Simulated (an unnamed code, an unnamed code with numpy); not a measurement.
## Band extrema and thermoelectric coefficients of SiC (Moissanite 3C)

How do electrons and holes move in SiC (Moissanite 3C)? Find the band edges, their curvature and the transport coefficients against doping.

Calculated with the unnamed code; DFT PBE, scalar-relativistic, plane waves, PAW.

This is a report of a sequence of runs, with most program output left out.

### Step 1. The structure

It takes space group F-43m (No. 216, cubic). The conventional cell has a = 4.358 Å, b = 4.358 Å, c = 4.358 Å, α = 90.00°, β = 90.00°, γ = 90.00°. Si has 4 C at 1.89 Å nearest. C has 4 Si at 1.89 Å nearest. Farther neighbours are not listed.

### Step 2. A first look on a coarse mesh

A cheap first run: it tells metal from semiconductor and sets the mesh and the occupations of what follows.

File input.yaml:

```yaml
crystal:
  lattice:
    - [0.0, 2.179, 2.179]
    - [2.179, 0.0, 2.179]
    - [2.179, 2.179, 0.0]
  atoms:
    - { symbol: Si, position: [0.0, 0.0, 0.0] }
    - { symbol: C, position: [0.75, 0.75, 0.75] }
kpoints:
  mp_grid: { grid: [8, 8, 8] }
hamiltonian:
  xc: pbe
scf:
  occupations: { method: gaussian, width: 0.05 }
output:
  forces: true
  stress: true
  eigenvalues: true
```

Started as:

```sh
$ dft run input.yaml --threads 4 --pin off --max-ram 16384MiB --backend cpu --events-out ev --progress --plain --runs-dir out
```

It took 0.93 s on 4 threads of Arm Neoverse V1, shared host; peak memory 0.25 GiB.

Numbers from this step:

- free energy: -887.1559 eV
- pressure: 3.270 GPa
- energy per atom: -443.5779 eV
- volume per atom: 10.35 Å³/atom
- VBM k: 0, 0, 0
- CBM k: 0, -0.5, -0.5
- gap on the ground-state mesh: 1.359 eV
- direct gap on the ground-state mesh: 4.545 eV

The cell starts compressed (3.3 GPa), and the mesh shows a gap of 1.36 eV.

### Step 3. Run at the given cell

The cell keeps its given size, so that the results do not carry the functional's error in volume. Symmetry or small forces leave the ions in place.

input.yaml, the sections that differ from step 2:

```yaml
kpoints:
  mp_grid: { grid: [10, 10, 10] }
scf:
  occupations: { method: gaussian, width: 0.02 }
output:
  forces: true
  stress: true
  eigenvalues: true
  populations: true
  write_density: true
  write_potential: true
  elf: true
  volumetric_format: npy
# crystal, hamiltonian: as in step 2
```

Run time: 0.58 s. Hardware: 4 threads; peak memory 0.26 GiB.

This step gave:

* free energy: -887.1570 eV
* energy per atom: -443.5785 eV
* direct gap on the ground-state mesh: 4.546 eV

Valence density in the ac plane of a cell with a along [110], b along [-110] and c along [001] of the cube at fractional y = 0.000, with atoms of Si and C within 0.2 Å of it. It is the smooth field of the valence electrons, not physical close to the nuclei.

Values in e/Å³, 7 rows by 16 columns, each cell a mean:
```
0.2 0.3 0.2 0.2 0.2 0.2 0.3 0.2 0.2 0.3 0.2 0.2 0.2 0.2 0.3 0.2
0.3 0.2 0.1 0.1 0.1 0.1 0.2 0.3 0.3 0.2 0.1 0.1 0.1 0.1 0.2 0.3
0.1 0.1 0.1 0.1 0.1 0.1 0.1 0.1 0.1 0.1 0.1 0.1 0.1 0.1 0.1 0.1
0.1 0.1 0.2 0.4 0.5 0.3 0.1 0.1 0.1 0.1 0.2 0.4 0.5 0.3 0.1 0.1
0.1 0.3 0.7 1.4 1.5 1.0 0.4 0.2 0.1 0.3 0.7 1.4 1.5 1.0 0.4 0.2
0.3 0.6 1.1 1.7 1.7 1.4 0.8 0.4 0.3 0.6 1.1 1.7 1.7 1.4 0.8 0.4
0.2 0.4 0.7 0.7 0.7 0.7 0.6 0.3 0.2 0.4 0.7 0.7 0.7 0.7 0.6 0.3
```
Columns run along a (6.2 Å), rows up along c (4.4 Å), edges of the conventional cell, whose origin can differ from the input's. Atoms in or near the plane, at fractional coordinates: Si at (0.50, 0.00), Si at (0.00, 0.00), C at (0.75, 0.25), C at (0.25, 0.25).

ELF in the ac plane of a cell with a along [110], b along [-110] and c along [001] of the cube at fractional y = 0.000, with atoms of Si and C within 0.2 Å of it. It is the smooth field of the valence electrons, not physical close to the nuclei.

Ten even steps from '0' (0.02) to '9' (0.90), each cell a mean:
```
21343431212434421
33210123332211223
33100013332100123
11000001111000011
00011100000011000
00145410000355300
01478741003688620
13676763125766752
36841586347722774
48963798469844896
27997997259988994
34887884326877862
```
Columns run along a (6.2 Å), rows up along c (4.4 Å), edges of the conventional cell, whose origin can differ from the input's. Atoms in or near the plane, at fractional coordinates: Si at (0.50, 0.00), Si at (0.00, 0.00), C at (0.75, 0.25), C at (0.25, 0.25).

Electrostatic potential energy in the ac plane of a cell with a along [110], b along [-110] and c along [001] of the cube at fractional y = 0.000, with atoms of Si and C within 0.2 Å of it. With pseudopotentials it is smooth inside the atoms' cores, unlike the true potential.

Ten even steps from '_' (-58 eV) to '@' (13 eV), each cell a mean:
```
__--##@@@@@@##--__..++%%@@@@%%++..
==**%%@@@@@@%%**==++##@@@@@@@@##++
%%%%@@@@@@@@@@%%%%%%@@@@@@@@@@@@%%
@@@@@@@@@@@@@@@@@@@@@@@@@@@@@@@@@@
@@@@@@@@@@@@@@@@@@@@@@@@@@@@@@@@@@
@@@@@@@@@@@@@@@@@@@@@@@@@@@@@@@@@@
@@@@@@@@%%@@@@@@@@@@@@@@%%%%@@@@@@
@@@@@@**--**@@@@@@@@@@##====##@@@@
@@@@##::__::%%@@@@@@@@++____++@@@@
##%%##--__--%%%%####%%**....**%%##
::==####**####==::--**%%####%%**--
__::##@@@@@@**::__..==%%@@@@%%==__
```
Columns run along a (6.2 Å; values clipped at the 3rd and 97th percentile), rows up along c (4.4 Å), edges of the conventional cell, whose origin can differ from the input's. Atoms in or near the plane, at fractional coordinates: Si at (0.50, 0.00), Si at (0.00, 0.00), C at (0.75, 0.25), C at (0.25, 0.25).

### Step 4. Bands over the whole zone

Transport needs the bands over the whole zone. They are solved at fixed density on 20×20×20 points, with empty bands.

input.yaml, the sections that differ from step 3:

```yaml
kpoints:
  mp_grid: { grid: [10, 10, 10] }
  band_path:
    path:
      - [[0.0, 0.0, 0.0], [-0.5, -0.5, 0.0], [-0.375, -0.375, 0.25]]
      - [[-0.375, 0.0, 0.375], [0.0, 0.0, 0.0], [0.0, 0.0, 0.5], [-0.5, -0.25, 0.25], [-0.5, -0.5, 0.0]]
    npoints: 8
scf:
  occupations: { method: gaussian, width: 0.01 }
  n_extra_bands: 8
output:
  eigenvalues: true
  boltztrap: { nscf_kmesh: [20, 20, 20] }
checkpoint:
  read: start.run
  write: ck
  compress: false
  write_wavefunctions: false
  write_every: 100000
# crystal, hamiltonian: as in step 3
```

Run time: 1.8 s. Hardware: 4 threads; peak memory 0.27 GiB; 6.3 s of CPU time.

The electronic bands at the labelled points (eV, zero at the Fermi level of the run; v1 is the highest filled band, c1 the lowest empty one):

| point | v3 | v2 | v1 | c1 | c2 |
| --- | --- | --- | --- | --- | --- |
| Γ | -0.68 | -0.68 | -0.68 | 5.53 | 6.63 |
| halfway | -4.03 | -2.61 | -2.61 | 3.38 | 5.66 |
| X | -8.48 | -3.87 | -3.87 | 0.68 | 3.65 |
| halfway | -8.32 | -4.90 | -3.71 | 1.42 | 4.63 |
| U | -7.95 | -6.22 | -3.27 | 2.43 | 7.09 |
| jump to K | -7.95 | -6.22 | -3.27 | 2.43 | 7.09 |
| halfway | -5.16 | -3.60 | -1.22 | 6.09 | 7.15 |
| Γ | -0.68 | -0.68 | -0.68 | 5.53 | 6.63 |
| halfway | -4.97 | -1.28 | -1.28 | 5.30 | 7.23 |
| L | -9.21 | -1.73 | -1.73 | 4.75 | 6.55 |
| halfway | -8.51 | -4.39 | -2.94 | 4.57 | 6.59 |
| W | -7.70 | -5.67 | -5.36 | 4.53 | 8.76 |
| halfway | -8.17 | -4.75 | -4.72 | 2.38 | 5.33 |
| X | -8.48 | -3.87 | -3.87 | 0.68 | 3.65 |

On this path the gap is indirect, 1.36 eV, with the valence top at Γ and the conduction bottom at X. The least direct gap is 4.55 eV.

### Step 5. Effective masses

The curvature is taken from levels at small steps around each extremum, in 13 directions and at two step lengths.

input.yaml, the sections that differ from step 4:

```yaml
kpoints:
  mp_grid: { grid: [10, 10, 10] }
output:
  eigenvalues: true
  eigenstates:
    kpoints:
      - [0.0, -0.5, -0.5]
      - [0.0, -0.497225611, -0.497225611]
      - [0.002774389, -0.5, -0.497225611]
      - [0.002774389, -0.497225611, -0.5]
      - [0.001961789, -0.498038211, -0.496076421]
      - [-0.001961789, -0.498038211, -0.5]
      - [0.001961789, -0.496076421, -0.498038211]
      - [-0.001961789, -0.5, -0.498038211]
      [... 98 more points cut here ...]
# crystal, hamiltonian, scf, checkpoint: as in step 4
```

It took 1.1 s on 4 threads; peak memory 0.26 GiB.

Numbers from this step:

* gap: 1.359 eV
* least direct gap at the extrema: 4.546 eV

Principal masses from central differences at 0.008 and 0.03 1/Å; none where several bands meet, where no mass tensor could be fitted or where the gap at the point is too small for a parabola. Band extrema:

| band | point | k1 | k2 | k3 | valleys in the zone | degeneracy | E - E_VBM (eV) | direct gap there (eV) | m1 (m_e) | m2 (m_e) | m3 (m_e) | DOS mass of one valley (m_e) | conductivity mass (m_e) | non-parabolicity (1/eV) |
| --- | --- | --- | --- | --- | --- | --- | --- | --- | --- | --- | --- | --- | --- | --- |
| conduction | X | 0 | -0.5 | -0.5 | 3 | 1 | 1.359 | 4.546 | 0.218 | 0.218 | 0.631 | 0.311 | 0.279 | - |
| valence | Γ | 0 | 0 | 0 | 1 | 3 | 0 | 6.214 | - | - | - | - | - | - |

Cartesian directions of the cell. Directional masses, by row:

| band | point | branch from the edge | offset from the edge (eV) | m along 100 (m_e) | m along 010 (m_e) | m along 001 (m_e) | m along 110 (m_e) | m along 101 (m_e) | m along 011 (m_e) | m along 111 (m_e) |
| --- | --- | --- | --- | --- | --- | --- | --- | --- | --- | --- |
| conduction | X | 1 | 0 | 0.665 | 0.216 | 0.216 | 0.319 | 0.319 | 0.222 | 0.281 |
| valence | Γ | 1 | 0 | 0.595 | 0.595 | 0.595 | 14.8 | 14.8 | 14.8 | 1.65 |
| valence | Γ | 2 | 0 | 0.595 | 0.595 | 0.595 | 0.595 | 0.595 | 0.595 | 1.65 |
| valence | Γ | 3 | 0 | 0.368 | 0.368 | 0.368 | 0.231 | 0.231 | 0.231 | 0.205 |

Band alignment, in eV, zero at the valence-band maximum:

|  | energy (eV) |
| --- | --- |
| conduction X | 1.36 |
| valence Γ | 0.00 |
| valence Γ | 0.00 |
| valence Γ | 0.00 |

The refined gap is 1.359 eV, within a few meV of the value on the ground-state mesh. The valence top is threefold here, which spin–orbit coupling would split.

### Step 6. Transport from the interpolated bands

The bands are interpolated by star functions and summed on a fine mesh. With rigid bands and one relaxation time τ, the Seebeck coefficient is free of τ and the conductivities scale with it.

This step: DFT PBE, scalar-relativistic, plane waves, PAW (unnamed code with numpy post-processing).

Numbers from this step:

```yaml
hole_density_of_states_mass_at_300_k: 3.19 m_e, all valleys
electron_density_of_states_mass_at_300_k: 0.69 m_e, all valleys; rough where light
gap_used: 1.359 eV
```

Rigid bands, constant relaxation time; rows that the mesh does not resolve are left out; x, y and z agree. Transport, by row, the first 40 of 47 rows:

| T (K) | doping (cm^-3, + holes) | mu - E_VBM (eV) | S x (uV/K) | sigma/tau x (1/(Ω m s)) | kappa_e/tau x (W/(m K s)) | S² sigma/tau x (W/(m K² s)) | R_H, B along z (cm³/C) | Lorenz number (1e-8 V²/K²) | conductivity mass (m_e) | minority/majority carriers | mean S with tau ~ 1/DOS (uV/K) |
| --- | --- | --- | --- | --- | --- | --- | --- | --- | --- | --- | --- |
| 300 | -1.00e21 | 1.846 | -21.7 | 7.76e19 | 5.63e14 | 3.65e10 | -0.00572 | 2.42 | 0.363 | 1.40e-32 | -10.4 |
| 300 | -3.00e20 | 1.587 | -46 | 2.60e19 | 1.83e14 | 5.49e10 | -0.0193 | 2.35 | 0.326 | 1.00e-27 | -27.7 |
| 300 | -1.00e20 | 1.467 | -89.7 | 9.11e18 | 5.96e13 | 7.32e10 | -0.0577 | 2.18 | 0.309 | 3.20e-25 | -62.5 |
| 300 | -1.00e19 | 1.356 | -249.7 | 9.42e17 | 5.33e12 | 5.88e10 | -0.575 | 1.88 | 0.299 | 2.30e-22 | -206.4 |
| 300 | -3.00e18 | 1.321 | -349.9 | 2.84e17 | 1.57e12 | 3.47e10 | -1.91 | 1.84 | 0.298 | 3.10e-21 | -304.4 |
| 300 | -1.00e18 | 1.291 | -443.5 | 9.46e16 | 5.20e11 | 1.86e10 | -5.74 | 1.83 | 0.298 | 2.90e-20 | -397.4 |
| 300 | -1.00e17 | 1.231 | -641.5 | 9.46e15 | 5.19e10 | 3.89e9 | -57.4 | 1.83 | 0.298 | 3.00e-18 | -595 |
| 300 | 1.00e17 | 0.1879 | 833.3 | 5.03e15 | 2.38e10 | 3.50e9 | 53.3 | 1.58 | 0.56 | 3.00e-18 | 799 |
| 300 | 1.00e18 | 0.1283 | 634.9 | 5.03e16 | 2.39e11 | 2.03e10 | 5.33 | 1.58 | 0.56 | 3.00e-20 | 600.7 |
| 300 | 3.00e18 | 0.0998 | 540.3 | 1.51e17 | 7.16e11 | 4.41e10 | 1.77 | 1.58 | 0.56 | 3.30e-21 | 506.2 |
| 300 | 1.00e19 | 0.0682 | 436.7 | 5.03e17 | 2.39e12 | 9.59e10 | 0.531 | 1.59 | 0.561 | 2.90e-22 | 403 |
| 300 | 3.00e19 | 0.0387 | 342.7 | 1.50e18 | 7.21e12 | 1.76e11 | 0.176 | 1.6 | 0.563 | 3.10e-23 | 310.1 |
| 300 | 1.00e20 | 0.0035 | 241.3 | 4.94e18 | 2.45e13 | 2.88e11 | 0.0519 | 1.65 | 0.571 | 2.40e-24 | 212.1 |
| 300 | 3.00e20 | -0.0365 | 153.5 | 1.42e19 | 7.66e13 | 3.35e11 | 0.0165 | 1.79 | 0.594 | 1.70e-25 | 130.1 |
| 300 | 1.00e21 | -0.1096 | 76.4 | 4.28e19 | 2.79e14 | 2.50e11 | 0.00446 | 2.17 | 0.658 | 3.00e-27 | 55.5 |
| 600 | -1.00e21 | 1.841 | -43.4 | 7.72e19 | 1.09e15 | 1.46e11 | -0.00571 | 2.36 | 0.365 | 1.40e-16 | -21.9 |
| 600 | -3.00e20 | 1.578 | -88.3 | 2.56e19 | 3.35e14 | 2.00e11 | -0.0193 | 2.18 | 0.33 | 7.50e-14 | -57.7 |
| 600 | -1.00e20 | 1.447 | -154.7 | 8.91e18 | 1.07e14 | 2.13e11 | -0.0578 | 2 | 0.316 | 2.80e-12 | -116.2 |
| 600 | -3.00e19 | 1.356 | -245.9 | 2.72e18 | 3.08e13 | 1.65e11 | -0.192 | 1.89 | 0.31 | 5.50e-11 | -201.9 |
| 600 | -1.00e19 | 1.291 | -336.8 | 9.13e17 | 1.01e13 | 1.04e11 | -0.577 | 1.85 | 0.309 | 5.80e-10 | -290.7 |
| 600 | -3.00e18 | 1.225 | -439.1 | 2.74e17 | 3.02e12 | 5.29e10 | -1.92 | 1.83 | 0.308 | 6.90e-9 | -392.2 |
| 600 | -1.00e18 | 1.168 | -533.4 | 9.15e16 | 1.00e12 | 2.60e10 | -5.77 | 1.83 | 0.308 | 6.30e-8 | -486.3 |
| 600 | -1.00e17 | 1.048 | -731.6 | 9.15e15 | 1.01e11 | 4.90e9 | -57.7 | 1.83 | 0.308 | 6.30e-6 | -684.4 |
| 600 | 1.00e17 | 0.4292 | 912.5 | 4.51e15 | 4.50e10 | 3.76e9 | 48.5 | 1.66 | 0.625 | 6.30e-6 | 880.7 |
| 600 | 1.00e18 | 0.3101 | 714.1 | 4.51e16 | 4.48e11 | 2.30e10 | 4.85 | 1.65 | 0.625 | 6.30e-8 | 682.6 |
| 600 | 3.00e18 | 0.2532 | 619.5 | 1.35e17 | 1.34e12 | 5.19e10 | 1.62 | 1.65 | 0.625 | 7.00e-9 | 588 |
| 600 | 1.00e19 | 0.1906 | 515.9 | 4.51e17 | 4.48e12 | 1.20e11 | 0.485 | 1.66 | 0.625 | 6.30e-10 | 484.4 |
| 600 | 3.00e19 | 0.1329 | 421.5 | 1.35e18 | 1.35e13 | 2.40e11 | 0.161 | 1.66 | 0.627 | 6.80e-11 | 390.2 |
| 600 | 1.00e20 | 0.0675 | 318.9 | 4.47e18 | 4.53e13 | 4.54e11 | 0.048 | 1.69 | 0.631 | 5.80e-12 | 288.2 |
| 600 | 3.00e20 | 0.0014 | 227.7 | 1.32e19 | 1.39e14 | 6.82e11 | 0.0157 | 1.76 | 0.643 | 5.40e-13 | 198.1 |
| 600 | 1.00e21 | -0.0935 | 136.8 | 4.16e19 | 4.87e14 | 7.78e11 | 0.00446 | 1.95 | 0.677 | 2.60e-14 | 109.6 |
| 900 | -1.00e21 | 1.832 | -64.5 | 7.65e19 | 1.57e15 | 3.19e11 | -0.00571 | 2.28 | 0.368 | 4.00e-11 | -34.4 |
| 900 | -3.00e20 | 1.56 | -124.1 | 2.52e19 | 4.67e14 | 3.87e11 | -0.0193 | 2.06 | 0.336 | 4.40e-9 | -85.6 |
| 900 | -1.00e20 | 1.413 | -200.7 | 8.69e18 | 1.51e14 | 3.50e11 | -0.0578 | 1.92 | 0.324 | 8.80e-8 | -156.7 |
| 900 | -3.00e19 | 1.297 | -297.1 | 2.64e18 | 4.42e13 | 2.33e11 | -0.193 | 1.86 | 0.32 | 1.30e-6 | -250.1 |
| 900 | -1.00e19 | 1.204 | -389.6 | 8.85e17 | 1.46e13 | 1.34e11 | -0.578 | 1.84 | 0.318 | 1.30e-5 | -341.6 |
| 900 | -3.00e18 | 1.109 | -492.4 | 2.66e17 | 4.44e12 | 6.45e10 | -1.93 | 1.85 | 0.318 | 1.50e-4 | -444.1 |
| 900 | -1.00e18 | 1.023 | -585.7 | 8.89e16 | 1.65e12 | 3.05e10 | -5.76 | 2.06 | 0.318 | 0.0013 | -538.2 |
| 900 | -1.00e17 | 0.8528 | -681.5 | 1.04e16 | 1.79e12 | 4.86e9 | -45.7 | 19 | - | 0.11 | -716 |
| 900 | 1.00e17 | 0.68 | 598.9 | 5.83e15 | 2.99e12 | 2.09e9 | 11.4 | 57 | - | 0.11 | -292.8 |

Mean of the diagonal. Seebeck coefficient against p-type doping:

| p-type doping (cm^-3) | 300 K (μV/K) | 600 K (μV/K) | 900 K (μV/K) |
| --- | --- | --- | --- |
| 1.0e17 | 833 | 912 | 599 |
| 1.0e18 | 635 | 714 | 758 |
| 3.0e18 | 540 | 620 | 668 |
| 1.0e19 | 437 | 516 | 565 |
| 3.0e19 | 343 | 422 | 470 |
| 1.0e20 | 241 | 319 | 368 |
| 3.0e20 | 154 | 228 | 275 |
| 1.0e21 | 76.4 | 137 | 179 |

Density of states against energy, zero at the valence-band maximum; read off at these points:

| energy (eV) | density of states (states/eV/cell) |
| --- | --- |
| -1.50 | 0.999 |
| -1.48 | 1.12 |
| -1.40 | 0.978 |
| -1.38 | 1.08 |
| -1.30 | 0.962 |
| -1.28 | 1.08 |
| -1.20 | 0.952 |
| -1.14 | 1.11 |
| -1.10 | 1.04 |
| -1.06 | 1.07 |
| -1.00 | 0.836 |
| -0.90 | 0.716 |
| -0.80 | 0.619 |
| -0.70 | 0.540 |
| -0.60 | 0.557 |
| -0.50 | 0.482 |
| -0.40 | 0.415 |
| -0.30 | 0.386 |
| -0.20 | 0.312 |
| -0.10 | 0.239 |
| 0.00 | 0.017 |
| 0.10 | 0 |
| 0.20 | 0 |
| 0.30 | 0 |
| 0.40 | 0 |
| 0.50 | 0 |
| 0.60 | 0 |
| 0.70 | 0 |
| 0.80 | 0 |
| 0.90 | 0 |
| 1.00 | 0 |
| 1.10 | 0 |
| 1.20 | 0 |
| 1.30 | 0 |
| 1.40 | 0.0170 |
| 1.50 | 0.026 |
| 1.60 | 0.049 |
| 1.70 | 0.0600 |
| 1.80 | 0.065 |
| 1.90 | 0.0870 |
| 2.00 | 0.089 |
| 2.10 | 0.069 |
| 2.20 | 0.116 |
| 2.30 | 0.145 |
| 2.40 | 0.150 |
| 2.50 | 0.149 |
| 2.60 | 0.199 |
| 2.70 | 0.224 |
| 2.80 | 0.219 |

Settings: bands on 20×20×20 points, 1607 star functions (5 a point), sums on 120×120×120; no shift of the gap.

The thermal density-of-states mass of electrons, 0.69 mₑ, agrees with 0.65 mₑ from the curvature and the valley count.

### Step 7. Outcome

```yaml
gap: 1.359 eV, indirect
valence_band_maximum: Γ
conduction_band_minimum: X
electron_masses_m: 0.218, 0.218, 0.631
electron_valleys: 3
hole_masses_along_100_from_the_top_branch_down_m: 0.595, 0.595, 0.368
hole_masses_along_111_from_the_top_branch_down_m: 1.65, 1.65, 0.205
seebeck_coefficient_at_300_k_n_type_1e19_cm_minus3_x_y_z: -250, -250, -250 µV/K
seebeck_coefficient_at_300_k_p_type_1e19_cm_minus3_x_y_z: 437, 437, 437 µV/K
```

**Reading.** SiC (Moissanite 3C) has an indirect gap of 1.36 eV at this level, from Γ to X, with conductivity masses of 0.28 mₑ (from the curvature) for electrons and 0.56 mₑ (thermal average) for holes. The conduction valley is anisotropic: its heaviest mass is 2.9 times its lightest. The valence top is 3-fold degenerate, so holes have several branches whose masses depend on direction. At 1e20 cm⁻³ and 300 K the power factor over τ is larger for holes, by a factor of 3.9; equal relaxation times are assumed, which favours heavy bands. At low doping and high temperature, carriers excited across this gap cut the Seebeck coefficient and raise the Lorenz number. Between 1e17 and 1e18 cm⁻³ the Seebeck coefficient of holes falls by 198 µV/K, the (k/e) ln 10 = 198 µV/K a decade of a non-degenerate gas. At 300 K and 1e18 cm⁻³ the holes give a Lorenz number of 1.58e-8 V²/K², against 1.86e-8 for one parabolic band: bands that are flat along one direction or narrow against kT pull it down (1.49e-8 in two dimensions). Semilocal functionals usually give gaps that are too small, and light masses that are too light along with them. The cell is held at the given size, where this functional leaves a pressure of 3.3 GPa; gaps, masses and elastic constants belong to that cell. Without spin–orbit coupling the valence top is threefold; the coupling would split off one band and change the heavy-hole masses.

[Launcher and loader lines and one remark on files are left out of these logs.]

[Logs are printed without paths, hosts, clocks, repeated set-up lines and the standing remarks that a program may print on its own settings, such as how far it seeks lower states.]

[Hosts, paths, dates, database ids (printed as entryN), source tags and the programs' standing remarks are cut or masked in the printed files.]
